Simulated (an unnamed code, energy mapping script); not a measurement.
# EuFe2P2: a spin model with pencil and paper

A handful of total energies of EuFe2P2 fix a spin model. One order is withheld as a test.

Method: PBE with U = 1.5 eV on Eu f, ortho-atomic projectors; plane waves, U on orthogonalised atomic orbitals unless named otherwise, collinear spin, no spin–orbit coupling, in the unnamed code.

Experimental background.

“Magnetic ordering and dense Kondo behaviour in EuFe2P2” (2010, arxiv:1005.0516) reports for EuFe2P2, ThCr2Si2-type, by magnetization, Arrott plot (polycrystal with trace Fe2P): ordering temperature (Curie temperature of Eu sublattice) 29 K [a second transition, possibly helimagnetic, follows at 26 K; earlier report gave 27 K].

## Step 1: The structure

It takes space group I4/mmm (No. 139, tetragonal). The conventional cell has a = 3.776 Å, b = 3.776 Å, c = 10.802 Å, α = 90.00°, β = 90.00°, γ = 90.00°. Nearest to Eu lie 10 P at 3.13 to 3.77 Å and 8 Fe at 3.30 Å and 4 Eu at 3.78 Å. Nearest to Fe lie 4 P at 2.17 Å and 4 Fe at 2.67 Å and 4 Eu at 3.30 Å. Nearest to P lie 4 Fe at 2.17 Å and 5 Eu at 3.13 to 3.77 Å and 9 P at 3.26 to 3.78 Å. Farther neighbours are not listed.

The cell comes from a database of computed structures, and need not be the one that the compound takes in experiment.

## Step 2: Two of the runs

The parallel order and one order with opposed moments, in one cell and on one mesh:

input.yaml

```yaml
crystal:
  lattice:
    - [3.775972326, 0.0, 0.0]
    - [-1.887986163, 1.887986163, 5.401146499]
    - [0.0, -7.551944652, 0.0]
  atoms:
    - { symbol: Eu, position: [0.0, 0.0, 0.5], spin: 7.0 }
    - { symbol: Eu, position: [0.0, 0.0, 0.0], spin: 7.0 }
    - { symbol: Fe, position: [0.25, 0.5, 0.375] }
    - { symbol: Fe, position: [0.25, 0.5, 0.875] }
    - { symbol: Fe, position: [0.75, 0.5, 0.625] }
    - { symbol: Fe, position: [0.75, 0.5, 0.125] }
    - { symbol: P, position: [0.65069117, 0.30138234, 0.825345585] }
    - { symbol: P, position: [0.65069117, 0.30138234, 0.325345585] }
    - { symbol: P, position: [0.34930883, 0.69861766, 0.674654415] }
    - { symbol: P, position: [0.34930883, 0.69861766, 0.174654415] }
magnetization:
  spin_polarized: true
kpoints:
  mp_grid: { grid: [9, 9, 5] }
hamiltonian:
  xc: pbe
  hubbard:
    sites:
      - { species: Eu, l: f, u_eff: 1.5 }
      - { site: 0, l: f, u_eff: 1.5, starting_ns: [{ spin: up, occupation_matrix: eu1_major }, { spin: down, occupation_matrix: eu1_minor }] }
      - { site: 1, l: f, u_eff: 1.5, starting_ns: [{ spin: up, occupation_matrix: eu1_major }, { spin: down, occupation_matrix: eu1_minor }] }
    projectors: ortho-atomic
    occupation_matrices:
      eu1_major:
        matrix:
          - [0.983, 0.0, 0.0, 0.0, 0.0, 0.0, 0.0]
          - [0.0, 0.964, 0.0, 0.0, 0.0, -0.01, 0.0]
          - [0.0, 0.0, 0.964, 0.0, 0.0, 0.0, 0.01]
          - [0.0, 0.0, 0.0, 0.954, 0.0, 0.0, 0.0]
          - [0.0, 0.0, 0.0, 0.0, 0.939, 0.0, 0.0]
          - [0.0, -0.01, 0.0, 0.0, 0.0, 0.976, 0.0]
          - [0.0, 0.0, 0.01, 0.0, 0.0, 0.0, 0.976]
      eu1_minor:
        matrix:
          - [0.004, 0.0, 0.0, 0.0, 0.0, 0.0, 0.0]
          - [0.0, 0.004, 0.0, 0.0, 0.0, 0.001, 0.0]
          - [0.0, 0.0, 0.004, 0.0, 0.0, 0.0, -0.001]
          - [0.0, 0.0, 0.0, 0.004, 0.0, 0.0, 0.0]
          - [0.0, 0.0, 0.0, 0.0, 0.006, 0.0, 0.0]
          - [0.0, 0.001, 0.0, 0.0, 0.0, 0.003, 0.0]
          - [0.0, 0.0, -0.001, 0.0, 0.0, 0.0, 0.003]
scf:
  occupations: { method: fermi_dirac, width: 0.1 }
output:
  eigenvalues: true
  write_density: true
  write_potential: true
  elf: true
  volumetric_format: npy
```

Run with:

```bash
> dft run input.yaml --threads 4 --pin off --max-ram 8192MiB --backend cpu --events-out ev --progress --plain --runs-dir out
```

Numbers of over 12 decimals in the logs are rounded to 6 here.

Log:

```text
Engine: dft, aarch64-unknown-linux-gnu
Pseudopotentials: kind: paw
Pseudopotential: Eu, paw, valence charge 17, recommended cutoff 420 eV (normal), Eu.paw
Pseudopotential: Fe, paw, valence charge 16, recommended cutoff 420 eV (normal), Fe.paw
Pseudopotential: P, paw, valence charge 5, recommended cutoff 420 eV (normal), P.paw
Functional definition: PBE
  parameter kappa = 0.804
[...]
k-point 1 ↑: bands = [... 55 lower, 14.1623, 14.1757, 14.1803, 14.1896, 14.2139, 14.2566, 14.2711, 14.3856, ... 17 higher]
  k-point 2 ↑: bands = [... 55 lower, 14.1270, 14.1757, 14.1888, 14.1943, 14.2154, 14.2509, 14.2613, 14.3025, ... 17 higher]
  k-point 114 ↓: bands = [... 55 lower, 15.7670, 15.8286, 15.8903, 16.0343, 16.4079, 18.5603, 18.9132, 19.4051, ... 17 higher]
Occupation matrices written to <dir>
[key lines of the parts left out:]
SCF converged after 18 iterations
Magnetization: 13.6773 μB (65.8387 up, 52.1613 down)
Free energy (F): -38486.540930 eV
Fermi energy:    14.769157 eV
```

It took 95 s on 4 threads of Arm Neoverse V2, shared host; peak memory 2.4 GiB; 5.9 min of CPU time.

input.yaml, as its differences from that of step 2:

```diff
@@ -7,3 +7,3 @@
     - { symbol: Eu, position: [0.0, 0.0, 0.5], spin: 7.0 }
-    - { symbol: Eu, position: [0.0, 0.0, 0.0], spin: 7.0 }
+    - { symbol: Eu, position: [0.0, 0.0, 0.0], spin: -7.0 }
     - { symbol: Fe, position: [0.25, 0.5, 0.375] }
@@ -26,3 +26,3 @@
       - { site: 0, l: f, u_eff: 1.5, starting_ns: [{ spin: up, occupation_matrix: eu1_major }, { spin: down, occupation_matrix: eu1_minor }] }
-      - { site: 1, l: f, u_eff: 1.5, starting_ns: [{ spin: up, occupation_matrix: eu1_major }, { spin: down, occupation_matrix: eu1_minor }] }
+      - { site: 1, l: f, u_eff: 1.5, starting_ns: [{ spin: up, occupation_matrix: eu1_minor }, { spin: down, occupation_matrix: eu1_major }] }
     projectors: ortho-atomic
```

Log:

```text
[...]
Crystal: 10 atoms, lattice volume = 154.019 Å³
Basis set: ecut = 420 eV, 2999 PW (Γ)
Bands: 80, of which v1, the nominal top of the filled ones, is band 59 counted from 1 (58 counted from 0)
Symmetry: 4 space group operations
[...]
k-points: 115 of 405
[...]
Starting moments: Σ|m| = 14 μB on 2 of 10 sites
[...]
k-point 1 ↑: bands = [... 55 lower, 14.2507, 14.4186, 14.4607, 14.5208, 15.0446, 15.4502, 15.5427, 15.8188, ... 17 higher]
  k-point 2 ↑: bands = [... 55 lower, 14.2220, 14.3060, 14.4216, 14.5023, 14.9298, 15.2865, 15.6337, 15.8652, ... 17 higher]
  k-point 114 ↓: bands = [... 55 lower, 14.2030, 14.2443, 14.2628, 14.2983, 14.7553, 14.9534, 15.3727, 15.8070, ... 17 higher]
Occupation matrices written to <dir>
[key lines of the parts left out:]
SCF converged after 22 iterations
Magnetization: 0.0000 μB (59.0000 up, 59.0000 down)
Free energy (F): -38486.507896 eV
Fermi energy:    14.781486 eV
```

It took 54 s on 4 threads; peak memory 2.3 GiB; 3.6 min of CPU time.

At zero occupation width the energies are -38486.43264 and -38486.39687 eV for 2 Eu atoms, so ΔE = 1000 × (-38486.39687 − (-38486.43264)) / 2 = 17.88 meV a magnetic atom.

## Step 3: The orders used, and who is opposed

Each order is measured in this way from the parallel run of its own cell. n counts, for a mean magnetic atom, the neighbours of each shell whose moment is opposed.

| order | ΔE (meV) | n at 3.78 Å (of 4) | n at 5.34 Å (of 4) | n at 6.03 Å (of 8) |
| --- | --- | --- | --- | --- |
| compensated +− in cell A | 17.88 | 2 | 4 | 4 |
| compensated +− in cell B | 17.45 | 4 | 0 | 4 |
| compensated +− in cell C | 9.89 | 0 | 0 | 8 |
| uncompensated ++− in cell D | ? | 2.67 | 1.33 | 2.67 |

Wanted: the couplings, and ΔE of the order “uncompensated ++− in cell D”.

## Step 4: The equations

With E = −Σ J e·e over ordered pairs of unit vectors, an atom's energy is −Σ J (z − 2n), since each opposed neighbour turns +1 into −1. Against the parallel order, ΔE = 2 Σ n J:

- 4 J₁ + 8 J₂ + 8 J₃ = 17.88
- 8 J₁ + 8 J₃ = 17.45
- 16 J₃ = 9.89

Cramer's rule: the determinant of the left side is D = -1024; with the column of each J replaced by the energies it is D₁ = -1601, D₂ = -855.4 and D₃ = -633.0. So J₁ = 1.56 meV, J₂ = 0.835 meV and J₃ = 0.618 meV.

## Step 5: The order left out

ΔE = 5.34 × (1.56) + 2.66 × (0.835) + 5.34 × (0.618) = 13.87 meV.

## Step 6: Mean-field temperature

In the lowest order (parallel) a spin feels the field h = 2 J₀ m with J₀ = Σ J (z − 2n) = (1.56) × (4) + (0.835) × (4) + (0.618) × (8) = 14.54 meV. For classical unit spins m ≈ h/3k_BT near the transition, so k_BT = 2 J₀/3 and T = 2 × 14.54 / (3 × 0.08617) = 112 K.

## Step 7: Summary of results

| Quantity | Value |
| --- | --- |
| J₁, Eu–Eu at 3.78 Å | 1.56 meV |
| J₂, Eu–Eu at 5.34 Å | 0.835 meV |
| J₃, Eu–Eu at 6.03 Å | 0.618 meV |
| ΔE predicted for the withheld order | 13.9 meV |
| ΔE of the withheld run | 15.2 meV |
| mean-field temperature by hand | 112 K |

What this shows: The hand solution predicts 13.87 meV and the withheld run gave 15.16 meV, a miss of 1.29 meV on a scale of 17.9 meV. Farther shells, terms beyond the Heisenberg form or the mesh can cause that. A least-squares fit to all 4 orders gives 1.63, 0.848 and 0.613 meV. The least-squares couplings give 115 K in mean field and 88.1 K by Monte Carlo, which keeps the fluctuations. Classical unit spins leave out the factor (S+1)/S, and mean field runs high for given couplings; the two errors pull opposite ways. Every order is gapless on its mesh at this level, so a short model of fixed moments is a rougher picture than for an insulator. This set was picked because its moments stay put and its equations are well conditioned; many sets are less well behaved. Shells left out of the hand model add to these values wherever the orders used reverse them, so each J is partly a sum. A fit with one more shell, at 7.55 Å, gives 1.6, 0.84, 0.62 and 0.24 meV and 120 K in mean field.

Calculation against experiment:

| quantity | measured | mean field, by hand | Monte Carlo, fitted couplings |
| --- | --- | --- | --- |
| ordering temperature (classical spins) (K) | 29 | 112.5 (+287.9 %) | 88.1 (+203.8 %) |

Measured values from arxiv:1005.0516 (2010).

Verdict: For the ordering temperature, of the levels listed nearest comes Monte Carlo, fitted couplings (+203.8 %, a clear miss) and farthest mean field, by hand (+287.9 %, a clear miss). No cell relaxation is part of this session.

[Logs and program files are shortened in this print: banners, set-up blocks, solver, clock and traceback lines can be left out without a mark of their own.]

[Logs are printed without paths, hosts, clocks, repeated set-up lines and the standing remarks that a program may print on its own settings, such as how far it seeks lower states.]

[Hosts, paths, dates, database ids (printed as entryN), source tags and the programs' standing remarks are cut or masked in the printed files.]

[Where a cell is said to come from a database of computed structures, the database is the Materials Project.]
